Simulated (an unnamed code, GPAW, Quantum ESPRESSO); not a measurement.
# Simulated XPS, UPS and emission spectra of MnS, part 6 of 8

Wanted: projected DOS of MnS, weighted into photoemission and X-ray emission spectra, at several levels of theory.

unnamed code, Quantum ESPRESSO 7.5 and GPAW 26.7.0; DFT, PBE, plane-wave PAW, default files, scalar-relativistic (the session's first sound run).

So far. Step 2 (The base run): At the Fermi level the DOS is 0.94 states/eV a cell, and on the broadened curves Mn 3d holds 60 % of the total there.

## 8. Projected DOS and spectra

Level of this step: DFT, PBE, plane waves, ultrasoft GBRV pseudopotentials, scalar-relativistic (Quantum ESPRESSO).

projwfc.x splits the states by atom and shell, which the spectra need, since each shell has its own cross section.

Input file projwfc.in:

```
&projwfc
  prefix = 'pes'
  outdir = './tmp'
  filpdos = 'pes'
  ngauss = 0
  degauss = 0.00735
  DeltaE = 0.05
  Emin = -19.3
  Emax = 22.7
/
```

The run is started by

```bash
$ OMP_NUM_THREADS=1 mpirun -n 2 projwfc.x -nk 2 -in projwfc.in > projwfc.out
```

The program printed:

```text
[banner, memory and clock lines left out]
Program PROJWFC v.7.5 starts

          URL

     ./tmp/pes.save/

     IMPORTANT: XC functional enforced from input :
     Exchange-correlation= PBE
                           (   1   4   3   4   0   0   0)
     Any further DFT definition will be discarded
     Please, verify this is what you really want

     G-vector sticks info

     Check: negative core charge=   -0.000043

     negative rho (up, down):  0.000E+00 6.338E-04

     Gaussian broadening (read from input): ngauss,degauss=   0    0.007350

     Calling projwave ....

  Problem Sizes
  natomwfc =           17
  nbnd     =           20
  nkstot   =         1562
  npwx     =         1010
  nkb      =           36

     Atomic states used for projection
     (read from pseudopotential files):

     state #   1: atom   1 (Mn ), wfc  1 (l=0 m= 1)
     state #   2: atom   1 (Mn ), wfc  2 (l=1 m= 1)
     state #   3: atom   1 (Mn ), wfc  2 (l=1 m= 2)
     state #   4: atom   1 (Mn ), wfc  2 (l=1 m= 3)
     state #   5: atom   1 (Mn ), wfc  3 (l=0 m= 1)
     state #   6: atom   1 (Mn ), wfc  4 (l=2 m= 1)
     state #   7: atom   1 (Mn ), wfc  4 (l=2 m= 2)
     state #   8: atom   1 (Mn ), wfc  4 (l=2 m= 3)
     state #   9: atom   1 (Mn ), wfc  4 (l=2 m= 4)
     state #  10: atom   1 (Mn ), wfc  4 (l=2 m= 5)
     state #  11: atom   1 (Mn ), wfc  5 (l=1 m= 1)
     state #  12: atom   1 (Mn ), wfc  5 (l=1 m= 2)
     state #  13: atom   1 (Mn ), wfc  5 (l=1 m= 3)
     state #  14: atom   2 (S  ), wfc  1 (l=0 m= 1)
     state #  15: atom   2 (S  ), wfc  2 (l=1 m= 1)
     state #  16: atom   2 (S  ), wfc  2 (l=1 m= 2)
     state #  17: atom   2 (S  ), wfc  2 (l=1 m= 3)

 k =   0.0000000000  0.0000000000  0.0000000000
==== e(   1) =   -71.30200 eV ====
     psi = 0.995*[#   1]+0.004*[#   5]
    |psi|^2 = 1.000
==== e(   2) =   -40.03748 eV ====
     psi = 0.995*[#   2]+0.003*[#  11]+0.001*[#  15]
    |psi|^2 = 1.000
==== e(   3) =   -40.03742 eV ====
     psi = 0.498*[#   3]+0.498*[#   4]+0.002*[#  12]+0.002*[#  13]
    |psi|^2 = 1.000
==== e(   4) =   -40.03742 eV ====
     psi = 0.498*[#   3]+0.498*[#   4]+0.002*[#  12]+0.002*[#  13]
    |psi|^2 = 1.000
==== e(   5) =    -4.11064 eV ====
     psi = 0.587*[#  14]+0.408*[#   5]+0.004*[#   1]
    |psi|^2 = 0.999
==== e(   6) =     7.27798 eV ====
     psi = 0.313*[#   9]+0.313*[#  10]+0.182*[#   7]+0.182*[#   8]
    |psi|^2 = 0.989
==== e(   7) =     7.27798 eV ====
     psi = 0.313*[#   9]+0.313*[#  10]+0.182*[#   7]+0.182*[#   8]
    |psi|^2 = 0.989
==== e(   8) =     7.29242 eV ====
     psi = 0.989*[#   6]
    |psi|^2 = 0.989
==== e(   9) =     7.38064 eV ====
     psi = 0.312*[#   7]+0.312*[#   8]+0.182*[#   9]+0.182*[#  10]
    |psi|^2 = 0.988
==== e(  10) =     7.38064 eV ====
     psi = 0.312*[#   7]+0.312*[#   8]+0.182*[#   9]+0.182*[#  10]
    |psi|^2 = 0.988
==== e(  11) =     8.72143 eV ====
     psi = 0.471*[#  16]+0.471*[#  17]+0.028*[#  12]+0.028*[#  13]
    |psi|^2 = 0.998
==== e(  12) =     8.72143 eV ====
     psi = 0.471*[#  16]+0.471*[#  17]+0.028*[#  12]+0.028*[#  13]
    |psi|^2 = 0.998
==== e(  13) =     8.77025 eV ====
     psi = 0.945*[#  15]+0.053*[#  11]
    |psi|^2 = 0.998
==== e(  14) =    12.53227 eV ====
     psi = 0.587*[#   5]+0.411*[#  14]
    |psi|^2 = 0.999
==== e(  15) =    19.18280 eV ====
     psi = 0.004*[#   9]+0.004*[#  10]+0.002*[#   7]+0.002*[#   8]
    |psi|^2 = 0.011
==== e(  16) =    19.18280 eV ====
     psi = 0.004*[#   9]+0.004*[#  10]+0.002*[#   7]+0.002*[#   8]
    |psi|^2 = 0.011
[...]
psi = 0.011*[#   6]
[...]
psi = 0.004*[#   7]+0.004*[#   8]+0.002*[#   9]+0.002*[#  10]
[...]
psi = 0.004*[#   7]+0.004*[#   8]+0.002*[#   9]+0.002*[#  10]
[...]
k =   0.0000000000 -0.0575104827  0.0204524590
[...]
psi = 0.992*[#   1]+0.003*[#   5]+0.002*[#  12]+0.002*[#  13]
[...]
psi = 0.388*[#   3]+0.388*[#   4]+0.221*[#   2]+0.001*[#  12]+0.001*[#  13]

[...]
psi = 0.775*[#   2]+0.110*[#   3]+0.110*[#   4]+0.003*[#  11]
[...]
psi = 0.498*[#   3]+0.498*[#   4]+0.002*[#  12]+0.002*[#  13]
[...]
psi = 0.583*[#  14]+0.386*[#   5]+0.011*[#  12]+0.011*[#  13]+0.005*[#   1]
          +0.003*[#  11]
[...]
psi = 0.279*[#   9]+0.279*[#  10]+0.154*[#   7]+0.154*[#   8]+0.076*[#   6]
          +0.018*[#  16]+0.018*[#  17]+0.004*[#  15]+0.002*[#  12]+0.002*[#  13]
          +0.001*[#   5]
[...]
psi = 0.426*[#   7]+0.426*[#   8]+0.044*[#   9]+0.044*[#  10]+0.024*[#  16]
          +0.024*[#  17]
[...]
psi = 0.505*[#   6]+0.148*[#   9]+0.148*[#  10]+0.070*[#   7]+0.070*[#   8]
          +0.042*[#  15]+0.003*[#  16]+0.003*[#  17]+0.002*[#  11]
[...]
psi = 0.448*[#   9]+0.448*[#  10]+0.036*[#   7]+0.036*[#   8]+0.010*[#  16]
          +0.010*[#  17]
[...]
psi = 0.395*[#   6]+0.248*[#   7]+0.248*[#   8]+0.041*[#   9]+0.041*[#  10]
          +0.015*[#  15]
[...]
psi = 0.397*[#  16]+0.397*[#  17]+0.071*[#  15]+0.028*[#   5]+0.019*[#  12]
          +0.019*[#  13]+0.018*[#  14]+0.012*[#   9]+0.012*[#  10]+0.008*[#   7]
          +0.008*[#   8]+0.006*[#   6]+0.003*[#  11]
[...]
psi = 0.438*[#  16]+0.438*[#  17]+0.031*[#   7]+0.031*[#   8]+0.027*[#  12]
          +0.027*[#  13]+0.002*[#   9]+0.002*[#  10]
[...]
psi = 0.810*[#  15]+0.047*[#  11]+0.036*[#  16]+0.036*[#  17]+0.014*[#   7]
          +0.014*[#   8]+0.014*[#   9]+0.014*[#  10]+0.007*[#   6]+0.002*[#  12]
          +0.002*[#  13]
[...]
psi = 0.541*[#   5]+0.394*[#  14]+0.015*[#  16]+0.015*[#  17]+0.012*[#  12]
          +0.012*[#  13]+0.004*[#  15]+0.003*[#  11]
[...]
psi = 0.024*[#  12]+0.024*[#  13]+0.009*[#  11]+0.003*[#   5]+0.003*[#   9]
          +0.003*[#  10]+0.002*[#  16]+0.002*[#  17]+0.002*[#   7]+0.002*[#   8]

[...]
psi = 0.010*[#  12]+0.010*[#  13]+0.004*[#   9]+0.004*[#  10]+0.001*[#   7]
          +0.001*[#   8]
[...]
psi = 0.017*[#  11]+0.010*[#   6]+0.002*[#  12]+0.002*[#  13]+0.001*[#  15]

[...]
psi = 0.015*[#  12]+0.015*[#  13]+0.008*[#  11]
[...]
psi = 0.184*[#  12]+0.184*[#  13]+0.010*[#  16]+0.010*[#  17]+0.003*[#   7]
          +0.003*[#   8]+0.001*[#   9]+0.001*[#  10]
[...]
psi = 0.315*[#  11]+0.017*[#  15]+0.014*[#  12]+0.014*[#  13]+0.003*[#   7]
[...]
+0.001*[#   5]+0.001*[#  15]
[...]
psi = 0.499*[#   3]+0.499*[#   4]
[...]
+0.001*[#  10]+0.001*[#  11]
[...]
+0.001*[#  12]+0.001*[#  13]
[...]
+0.001*[#   7]+0.001*[#   8]
[...]
+0.002*[#   8]+0.002*[#   2]
[...]
psi = 0.007*[#  12]+0.007*[#  13]
[...]
k =   0.0000000000 -0.5175943444  0.1840721311
[...]
psi = 0.499*[#   3]+0.499*[#   4]
[...]
psi = 0.006*[#  12]+0.006*[#  13]
[...]
psi = 0.005*[#  12]+0.005*[#  13]+0.004*[#  14]
[...]
psi = 0.010*[#  11]+0.001*[#  14]
[...]
k =   0.0000000000  0.5751048271 -0.2045245901
[...]
psi = 0.499*[#   3]+0.499*[#   4]
[...]
psi = 0.445*[#  12]+0.445*[#  13]
[...]
psi = 0.005*[#  12]+0.005*[#  13]
[...]
psi = 0.005*[#   5]
[...]
psi = 0.008*[#  11]
[...]
k =  -0.0498055390 -0.0287552414  0.0409049180
[...]
k =  -0.0498055390 -0.0862657241  0.0613573770
[...]
psi = 0.354*[#   3]+0.354*[#   4]+0.288*[#   2]
[...]
k =  -0.0498055390 -0.1437762068  0.0818098361
[...]
psi = 0.394*[#   3]+0.394*[#   4]+0.209*[#   2]
[...]
k =  -0.0498055390 -0.2012866895  0.1022622951
[...]
psi = 0.409*[#   3]+0.409*[#   4]+0.179*[#   2]
[...]
k =  -0.0498055390 -0.2587971722  0.1227147541
[...]
psi = 0.418*[#   3]+0.418*[#   4]+0.163*[#   2]
[...]
psi = 0.423*[#   3]+0.423*[#   4]+0.151*[#   2]
[...]
psi = 0.456*[#   3]+0.456*[#   4]+0.085*[#   2]
[...]
psi = 0.499*[#   3]+0.499*[#   4]
[...]
k =  -0.0498055390  0.3738181376 -0.1022622951
[...]
psi = 0.448*[#   3]+0.448*[#   4]+0.101*[#   2]
[...]
psi = 0.389*[#   2]+0.304*[#   3]+0.304*[#   4]
[...]
k =  -0.0498055390  0.3163076549 -0.0818098361
[...]
psi = 0.452*[#   3]+0.452*[#   4]+0.093*[#   2]
[...]
psi = 0.377*[#   2]+0.310*[#   3]+0.310*[#   4]
[...]
+0.002*[#  10]+0.002*[#  15]
[...]
k =  -0.0498055390  0.2587971722 -0.0613573770
==== e(   1) =   -71.30177 
[... cut ...]
9 eV ====
[...]
+0.003*[#   9]+0.003*[#  10]
[...]
+0.001*[#   7]+0.001*[#   8]
[...]
k =   0.8466941629  0.4888391030 -0.2658819672
[...]
psi = 0.987*[#   1]+0.008*[#  15]+0.001*[#  11]+0.001*[#   5]
[...]
psi = 0.989*[#   2]+0.004*[#  11]+0.003*[#   3]+0.003*[#   4]
[...]
psi = 0.496*[#   3]+0.496*[#   4]+0.005*[#   2]+0.001*[#  15]
[...]
psi = 0.499*[#   3]+0.499*[#   4]
[...]
psi = 0.322*[#   7]+0.322*[#   8]+0.174*[#   9]+0.174*[#  10]
[...]
+0.002*[#  11]+0.001*[#   1]
[...]
k =   0.8466941629  0.4313286203 -0.2454295082
[...]
psi = 0.989*[#   2]+0.004*[#  11]+0.003*[#   3]+0.003*[#   4]
[...]
psi = 0.496*[#   3]+0.496*[#   4]+0.005*[#   2]+0.001*[#  15]
[...]
psi = 0.499*[#   3]+0.499*[#   4]
[...]
+0.011*[#  14]+0.009*[#  11]
[...]
+0.003*[#  13]
[...]
k =   0.8466941629  0.3738181376 -0.2249770492
[...]
psi = 0.990*[#   2]+0.003*[#  11]+0.002*[#   3]+0.002*[#   4]
[...]
psi = 0.497*[#   3]+0.497*[#   4]+0.003*[#   2]+0.002*[#  15]
[...]
psi = 0.498*[#   3]+0.498*[#   4]+0.002*[#   2]
[...]
+0.005*[#   1]
[...]
+0.002*[#   5]+0.002*[#   2]+0.002*[#  15]
[...]
+0.007*[#  17]+0.003*[#  12]+0.003*[#  13]
[...]
+0.003*[#  13]+0.002*[#  16]+0.002*[#  17]
[...]
+0.027*[#   5]+0.012*[#  15]+0.003*[#  12]+0.003*[#  13]
[...]
+0.004*[#  15]+0.003*[#  14]+0.002*[#  11]
[...]
+0.010*[#   9]+0.010*[#  10]+0.008*[#  15]
[...]
+0.021*[#  10]+0.021*[#  15]+0.013*[#   6]+0.004*[#   1]
[...]
+0.002*[#   5]+0.001*[#   6]
[...]
+0.001*[#   9]+0.001*[#  10]
[...]
+0.005*[#  17]+0.002*[#  11]+0.001*[#   7]+0.001*[#   8]
[...]
+0.002*[#  10]+0.002*[#  12]+0.002*[#  13]+0.001*[#  15]
[...]
k =   0.8466941629  0.3163076549 -0.2045245901
[...]
psi = 0.991*[#   1]+0.005*[#  15]+0.001*[#   5]
[...]
+0.001*[#  17]
[...]
psi = 0.498*[#   3]+0.498*[#   4]+0.002*[#  15]
[...]
psi = 0.496*[#   3]+0.496*[#   4]+0.006*[#   2]
[...]
+0.005*[#  10]+0.005*[#  12]+0.005*[#  13]+0.002*[#   2]
[...]
+0.004*[#   1]+0.002*[#   9]+0.002*[#  10]
[...]
+0.029*[#  12]+0.029*[#  13]+0.013*[#  14]+0.005*[#   7]+0.005*[#   8]
          +0.002*[#   2]
[...]
+0.045*[#  10]+0.028*[#  12]+0.028*[#  13]+0.026*[#   5]+0.002*[#   6]
          +0.001*[#  15]
[...]
+0.013*[#  16]+0.013*[#  17]+0.008*[#  11]
[...]
+0.035*[#   8]+0.030*[#  15]+0.006*[#  12]+0.006*[#  13]
[...]
+0.031*[#   5]+0.006*[#  15]+0.002*[#  12]+0.002*[#  13]
[...]
+0.028*[#  16]+0.028*[#  17]+0.018*[#  12]+0.018*[#  13]+0.009*[#  11]

[...]
==== e(  13) =    12.64521 eV ====
     psi = 0.166*[#   6]+0.159*[#   9]+0.159*[#  10]+0.135*[#   7]+0.135*[#   8]
          +0.086*[#   5]+0.043*[#  16]+0.043*[#  17]+0.023*[#  12]+0.023*[#  13]
          +0.007*[#  15]
    |psi|^2 = 0.980
==== e(  14) =    16.42653 eV ====
     psi = 0.463*[#  11]+0.135*[#  14]+0.055*[#  12]+0.055*[#  13]+0.035*[#  16]
          +0.035*[#  17]+0.015*[#   7]+0.015*[#   8]+0.007*[#   9]+0.007*[#  10]

    |psi|^2 = 0.822
==== e(  15) =    16.49169 eV ====
     psi = 0.442*[#   5]+0.076*[#  16]+0.076*[#  17]+0.072*[#  12]+0.072*[#  13]
          +0.036*[#  15]+0.034*[#   9]+0.034*[#  10]+0.027*[#   7]+0.027*[#   8]
          +0.019*[#   6]+0.004*[#   1]
    |psi|^2 = 0.918
==== e(  16) =    19.12613 eV ====
     psi = 0.311*[#  12]+0.311*[#  13]+0.062*[#  16]+0.062*[#  17]+0.032*[#  11]
          +0.011*[#   7]+0.011*[#   8]+0.001*[#   9]+0.001*[#  10]
    |psi|^2 = 0.804
==== e(  17) =    19.16763 eV ====
     psi = 0.152*[#  15]+0.136*[#  12]+0.136*[#  13]+0.126*[#   5]+0.020*[#   6]
          +0.003*[#  16]+0.003*[#  17]+0.003*[#   7]+0.003*[#   8]+0.001*[#   9]
          +0.001*[#  10]
    |psi|^2 = 0.586
==== e(  18) =    22.64757 eV ====
     psi = 0.037*[#  11]+0.012*[#  14]+0.003*[#  16]+0.003*[#  17]+0.003*[#   9]
          +0.003*[#  10]+0.002*[#  12]+0.002*[#  13]+0.001*[#   7]+0.001*[#   8]

    |psi|^2 = 0.066
==== e(  19) =    24.92381 eV ====
     psi = 0.130*[#  12]+0.130*[#  13]+0.092*[#  15]+0.039*[#   5]+0.008*[#  16]
          +0.008*[#  17]+0.001*[#   7]+0.001*[#   8]
    |psi|^2 = 0.411
==== e(  20) =    25.90936 eV ====
     psi = 0.080*[#  11]+0.020*[#  14]+0.008*[#  16]+0.008*[#  17]+0.002*[#   9]
          +0.002*[#  10]
    |psi|^2 = 0.121

 k =   0.7968886239  0.4600838616 -0.2249770492
==== e
```

This step gave:

| Item | Value |
| --- | --- |
| share of occupied states in no projected shell | 0.0045 of the occupied states in the window |
| DOS at the Fermi level | 0.9153 states/eV/cell |

[end of part 6 of 8]

[Logs are printed without paths, hosts, clocks, repeated set-up lines and the standing remarks that a program may print on its own settings, such as how far it seeks lower states.]

[Hosts, paths, dates, database ids (printed as entryN), source tags and the programs' standing remarks are cut or masked in the printed files.]

[Maps of the electrostatic potential energy from the unnamed code leave out the sawtooth potential of an applied field or a dipole correction, so their vacuum need not be flat; work functions include it.]

[Peak lists hold at most the 14 tallest peaks of each spectrum; further lines can be left out.]
